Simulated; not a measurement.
**Collinear magnetic orders of GdGeRh**

Wanted: the moments of GdGeRh and the energy of each order that was tried.

Calculated with an electronic-structure code; PBEsol with U = 6 eV on Gd f; plane-wave spin-polarised DFT, collinear, default PAW files, self-consistent single point.

Most raw output is cut from this account.

### 1. The starting structure

Symmetry: Pnma, No. 62, orthorhombic system. The conventional cell has a = 7.030 Å, b = 4.354 Å, c = 7.484 Å, α = 90.00°, β = 90.00°, γ = 90.00°. Nearest to Gd lie 4 Rh at 3.00 to 3.11 Å and 5 Ge at 3.04 to 3.06 Å. Ge has 4 Rh at 2.54 to 2.64 Å and 5 Gd at 3.04 to 3.06 Å nearest. Nearest to Rh lie 4 Ge at 2.54 to 2.64 Å and 4 Gd at 3.00 to 3.11 Å. Farther neighbours are not listed.

### 2. Order 1, typed as ferro ++++

The first start has every moment pointing the same way.

The input, input.yaml:

```yaml
crystal:
  lattice:
    - [4.35392841, 0.0, 0.0]
    - [0.0, 7.4844926305, 0.0]
    - [0.0, 0.0, 7.0298558805]
  atoms:
    - { symbol: Gd, position: [0.0, 0.05629153, 0.49598461], spin: 7.0 }
    - { symbol: Gd, position: [0.0, 0.94370848, 0.99598461], spin: 7.0 }
    - { symbol: Gd, position: [0.5, 0.44369899, 0.50401828], spin: 7.0 }
    - { symbol: Gd, position: [0.5, 0.55630101, 0.00401828], spin: 7.0 }
    - { symbol: Ge, position: [0.0, 0.35282283, 0.7939836] }
    - { symbol: Ge, position: [0.0, 0.64717717, 0.2939836] }
    - { symbol: Ge, position: [0.5, 0.14716711, 0.20601681] }
    - { symbol: Ge, position: [0.5, 0.85283289, 0.70601681] }
    - { symbol: Rh, position: [0.0, 0.3198983, 0.1542733] }
    - { symbol: Rh, position: [0.0, 0.6801017, 0.6542733] }
    - { symbol: Rh, position: [0.5, 0.18009133, 0.84572269] }
    - { symbol: Rh, position: [0.5, 0.81990868, 0.34572269] }
magnetization:
  spin_polarized: true
kpoints:
  mp_grid: { grid: [8, 6, 6] }
hamiltonian:
  xc: pbesol
  hubbard: { sites: [{ species: Gd, l: f, u_eff: 6.0 }] }
scf:
  occupations: { method: fermi_dirac, width: 0.15 }
  lower_state_search: "off"
checkpoint:
  write: ground.run
  compress: false
  write_wavefunctions: false
  write_every: 100000
```

The run is started by

```bash
$ dft run input.yaml --threads 8 --pin off --max-ram 16384MiB --backend cpu --events-out ev --progress --plain --runs-dir out
```

Wall time 3.5 min (8 threads of Arm Neoverse N1, shared host); peak memory 4.6 GiB; 28 min of CPU time.

Site moment by atom:

```csv
atom,site moment (μB)
Gd1,7.08
Gd2,7.08
Gd3,7.08
Gd4,7.08
Ge5,-0.01
Ge6,-0.01
Ge7,-0.01
Ge8,-0.01
Rh9,-0.05
Rh10,-0.05
Rh11,-0.05
Rh12,-0.05
```

The run ends ferromagnetic, with moments up to 7.08 μB.

### 3. Start 2: antiferro +−+−

Now an order with opposed moments, at the same cutoff and smearing.

Changes to input.yaml since step 2:

```diff
@@ -7,5 +7,5 @@
     - { symbol: Gd, position: [0.0, 0.05629153, 0.49598461], spin: 7.0 }
-    - { symbol: Gd, position: [0.0, 0.94370848, 0.99598461], spin: 7.0 }
+    - { symbol: Gd, position: [0.0, 0.94370848, 0.99598461], spin: -7.0 }
     - { symbol: Gd, position: [0.5, 0.44369899, 0.50401828], spin: 7.0 }
-    - { symbol: Gd, position: [0.5, 0.55630101, 0.00401828], spin: 7.0 }
+    - { symbol: Gd, position: [0.5, 0.55630101, 0.00401828], spin: -7.0 }
     - { symbol: Ge, position: [0.0, 0.35282283, 0.7939836] }
```

The job ended after 4.8 min (8 threads; peak memory 5.5 GiB; 37 min of CPU time).

Site moment by atom:

```csv
atom,site moment (μB)
Gd1,7.08
Gd2,-7.08
Gd3,7.08
Gd4,-7.08
Ge5,0.00
Ge6,0.00
Ge7,0.00
Ge8,0.00
Rh9,0.00
Rh10,0.00
Rh11,0.00
Rh12,0.00
```

The run ends antiferromagnetic, with moments up to 7.08 μB, 0.267 meV an atom above the first run in free energy.

### 4. Start 3: antiferro q=(1/2,0,0) +−+−+−+−

Wavevectors q are in fractions of the reciprocal vectors of the first cell as typed.

The cell is doubled to 24 atoms to hold this order.

The input, input.yaml:

```yaml
crystal:
  lattice:
    - [8.70785682, 0.0, 0.0]
    - [0.0, 7.4844926305, 0.0]
    - [0.0, 0.0, 7.0298558805]
  atoms:
    - { symbol: Gd, position: [0.0, 0.05629153, 0.49598461], spin: 7.0 }
    - { symbol: Gd, position: [0.5, 0.05629153, 0.49598461], spin: -7.0 }
    - { symbol: Gd, position: [0.0, 0.94370848, 0.99598461], spin: 7.0 }
    - { symbol: Gd, position: [0.5, 0.94370848, 0.99598461], spin: -7.0 }
    - { symbol: Gd, position: [0.25, 0.44369899, 0.50401828], spin: 7.0 }
    - { symbol: Gd, position: [0.75, 0.44369899, 0.50401828], spin: -7.0 }
    - { symbol: Gd, position: [0.25, 0.55630101, 0.00401828], spin: 7.0 }
    - { symbol: Gd, position: [0.75, 0.55630101, 0.00401828], spin: -7.0 }
    - { symbol: Ge, position: [0.0, 0.35282283, 0.7939836] }
    - { symbol: Ge, position: [0.5, 0.35282283, 0.7939836] }
    - { symbol: Ge, position: [0.0, 0.64717717, 0.2939836] }
    - { symbol: Ge, position: [0.5, 0.64717717, 0.2939836] }
    - { symbol: Ge, position: [0.25, 0.14716711, 0.20601681] }
    - { symbol: Ge, position: [0.75, 0.14716711, 0.20601681] }
    - { symbol: Ge, position: [0.25, 0.85283289, 0.70601681] }
    - { symbol: Ge, position: [0.75, 0.85283289, 0.70601681] }
    - { symbol: Rh, position: [0.0, 0.3198983, 0.1542733] }
    - { symbol: Rh, position: [0.5, 0.3198983, 0.1542733] }
    - { symbol: Rh, position: [0.0, 0.6801017, 0.6542733] }
    - { symbol: Rh, position: [0.5, 0.6801017, 0.6542733] }
    - { symbol: Rh, position: [0.25, 0.18009133, 0.84572269] }
    - { symbol: Rh, position: [0.75, 0.18009133, 0.84572269] }
    - { symbol: Rh, position: [0.25, 0.81990868, 0.34572269] }
    - { symbol: Rh, position: [0.75, 0.81990868, 0.34572269] }
magnetization:
  spin_polarized: true
kpoints:
  mp_grid: { grid: [4, 6, 6] }
hamiltonian:
  xc: pbesol
  hubbard: { sites: [{ species: Gd, l: f, u_eff: 6.0 }] }
scf:
  occupations: { method: fermi_dirac, width: 0.15 }
  lower_state_search: "off"
checkpoint:
  write: ground.run
  compress: false
  write_wavefunctions: false
  write_every: 100000
```

Run time: 7.7 min. Hardware: 8 threads; peak memory 11 GiB; 61 min of CPU time.

Site moment by atom:

```csv
atom,site moment (μB)
Gd1,7.08
Gd2,-7.08
Gd3,7.08
Gd4,-7.08
Gd5,7.08
Gd6,-7.08
Gd7,7.08
Gd8,-7.08
Ge9,0.00
Ge10,0.00
Ge11,0.00
Ge12,0.00
Ge13,0.00
Ge14,0.00
Ge15,0.00
Ge16,0.00
Rh17,-0.01
Rh18,0.01
Rh19,-0.01
Rh20,0.01
Rh21,-0.01
Rh22,0.01
Rh23,-0.01
Rh24,0.01
```

The run ends antiferromagnetic, with moments up to 7.08 μB, 0.676 meV an atom below the first run in free energy.

### 5. Start 4: antiferro q=(1/2,0,0) +−+−+−−+

The cell is doubled to 24 atoms to hold this order.

Changes to input.yaml since step 4:

```diff
@@ -12,4 +12,4 @@
     - { symbol: Gd, position: [0.75, 0.44369899, 0.50401828], spin: -7.0 }
-    - { symbol: Gd, position: [0.25, 0.55630101, 0.00401828], spin: 7.0 }
-    - { symbol: Gd, position: [0.75, 0.55630101, 0.00401828], spin: -7.0 }
+    - { symbol: Gd, position: [0.25, 0.55630101, 0.00401828], spin: -7.0 }
+    - { symbol: Gd, position: [0.75, 0.55630101, 0.00401828], spin: 7.0 }
     - { symbol: Ge, position: [0.0, 0.35282283, 0.7939836] }
```

Elapsed: 8.9 min, on 8 threads; peak memory 11 GiB.

Residual by cycle:

cycle, log10 residual and a bar from the least value:
```
        1        3.1 ##############################
        2        1.7 ##########################
        3        1.0 ########################
        5       -0.2 ####################
        6       -0.4 ###################
        7       -1.3 ################
        8       -1.9 ##############
        9       -2.8 ############
       10       -3.3 ##########
       12       -4.7 ######
       13       -5.9 ##
       14       -6.6
```

The run was cut off at its time limit.

After 14 cycles the residual stands at 2.4e-7.

### 6. Start 5: antiferro q=(0,0,1/2) +−+−−++−

This order needs a doubled cell of 24 atoms.

This run holds the same structure in another cell (a 8.708 → 4.354 Å, c 7.030 → 14.060 Å).

The input, input.yaml:

```yaml
crystal:
  lattice:
    - [4.35392841, 0.0, 0.0]
    - [0.0, 7.4844926305, 0.0]
    - [0.0, 0.0, 14.059711761]
  atoms:
    - { symbol: Gd, position: [0.0, 0.05629153, 0.247992305], spin: 7.0 }
    - { symbol: Gd, position: [0.0, 0.05629153, 0.747992305], spin: -7.0 }
    - { symbol: Gd, position: [0.0, 0.94370848, 0.497992305], spin: 7.0 }
    - { symbol: Gd, position: [0.0, 0.94370848, 0.997992305], spin: -7.0 }
    - { symbol: Gd, position: [0.5, 0.44369899, 0.25200914], spin: -7.0 }
    - { symbol: Gd, position: [0.5, 0.44369899, 0.75200914], spin: 7.0 }
    - { symbol: Gd, position: [0.5, 0.55630101, 0.00200914], spin: 7.0 }
    - { symbol: Gd, position: [0.5, 0.55630101, 0.50200914], spin: -7.0 }
    - { symbol: Ge, position: [0.0, 0.35282283, 0.3969918] }
    - { symbol: Ge, position: [0.0, 0.35282283, 0.8969918] }
    - { symbol: Ge, position: [0.0, 0.64717717, 0.1469918] }
    - { symbol: Ge, position: [0.0, 0.64717717, 0.6469918] }
    - { symbol: Ge, position: [0.5, 0.14716711, 0.103008405] }
    - { symbol: Ge, position: [0.5, 0.14716711, 0.603008405] }
    - { symbol: Ge, position: [0.5, 0.85283289, 0.353008405] }
    - { symbol: Ge, position: [0.5, 0.85283289, 0.853008405] }
    - { symbol: Rh, position: [0.0, 0.3198983, 0.07713665] }
    - { symbol: Rh, position: [0.0, 0.3198983, 0.57713665] }
    - { symbol: Rh, position: [0.0, 0.6801017, 0.32713665] }
    - { symbol: Rh, position: [0.0, 0.6801017, 0.82713665] }
    - { symbol: Rh, position: [0.5, 0.18009133, 0.422861345] }
    - { symbol: Rh, position: [0.5, 0.18009133, 0.922861345] }
    - { symbol: Rh, position: [0.5, 0.81990868, 0.172861345] }
    - { symbol: Rh, position: [0.5, 0.81990868, 0.672861345] }
magnetization:
  spin_polarized: true
kpoints:
  mp_grid: { grid: [8, 6, 3] }
hamiltonian:
  xc: pbesol
  hubbard: { sites: [{ species: Gd, l: f, u_eff: 6.0 }] }
scf:
  occupations: { method: fermi_dirac, width: 0.15 }
  lower_state_search: "off"
checkpoint:
  write: ground.run
  compress: false
  write_wavefunctions: false
  write_every: 100000
```

Elapsed: 8.9 min, on 8 threads; peak memory 10 GiB.

The run was cut off at the time limit after its SCF loop had closed; no result of it is taken.

### 7. Energies of the orders

Lowest of the starts tried; no proof of the ground state. Ranking, by row:

```csv
typed order,final state,order kept,energy over the lowest (meV an atom),energy (meV a magnetic atom),largest moment (μB),net moment (μB a cell),atoms
"antiferro q=(1/2,0,0) +-+-+-+-",antiferromagnetic,yes,0,0,7.084,0,24
ferro ++++,ferromagnetic,yes,0.676,2.027,7.083,28.78,12
antiferro +-+-,antiferromagnetic,yes,0.942,2.827,7.077,0,12
```

### 8. Summary of results

* lowest state found: antiferromagnetic (typed antiferro q=(1/2,0,0) +−+−+−+−)
* largest site moment in that state: 7.08 μB
* net moment a cell in that state: 0 μB
* next state: ferromagnetic, 2.03 meV a magnetic atom higher

What this shows: Of the runs that finished, the antiferromagnetic state from the start «antiferro q=(1/2,0,0) +−+−+−+−» lies lowest, with moments up to 7.08 μB, 2.0 meV a magnetic atom below the next, a ferromagnetic state. The moments on Gd change by no more than 1 % between the orders, so they keep their size. Not in the ranking, since the run did not finish: «antiferro q=(1/2,0,0) +−+−+−−+» and «antiferro q=(0,0,1/2) +−+−−++−». These are free energies at a smearing of 0.15 eV; extrapolated to zero width the step to the next state is 2.75 meV a magnetic atom.

To bear in mind: Only free energies at a smearing of 0.15 eV are compared; with states at the Fermi level the differences shift at zero width. Only 3 distinct collinear end states were compared; further patterns, canted and longer-period orders are not in the ranking. The cell is a computed entry of a database, at its computed volume; whether it is the phase that this substance takes at low temperature was not checked, so the results belong to this structure alone. The program's own search for lower states was off in the run that this rests on. The 4f shell is half filled, so it carries no orbital moment to first order.

[Logs and program files are shortened in this print: banners, set-up blocks, solver, clock and traceback lines can be left out without a mark of their own.]

[Logs are printed without paths, hosts, clocks, repeated set-up lines and the standing remarks that a program may print on its own settings, such as how far it seeks lower states.]

[Hosts, paths, dates, database ids (printed as entryN), source tags and the programs' standing remarks are cut or masked in the printed files.]

[Where a cell is said to come from a database of computed structures, the database is the Materials Project.]
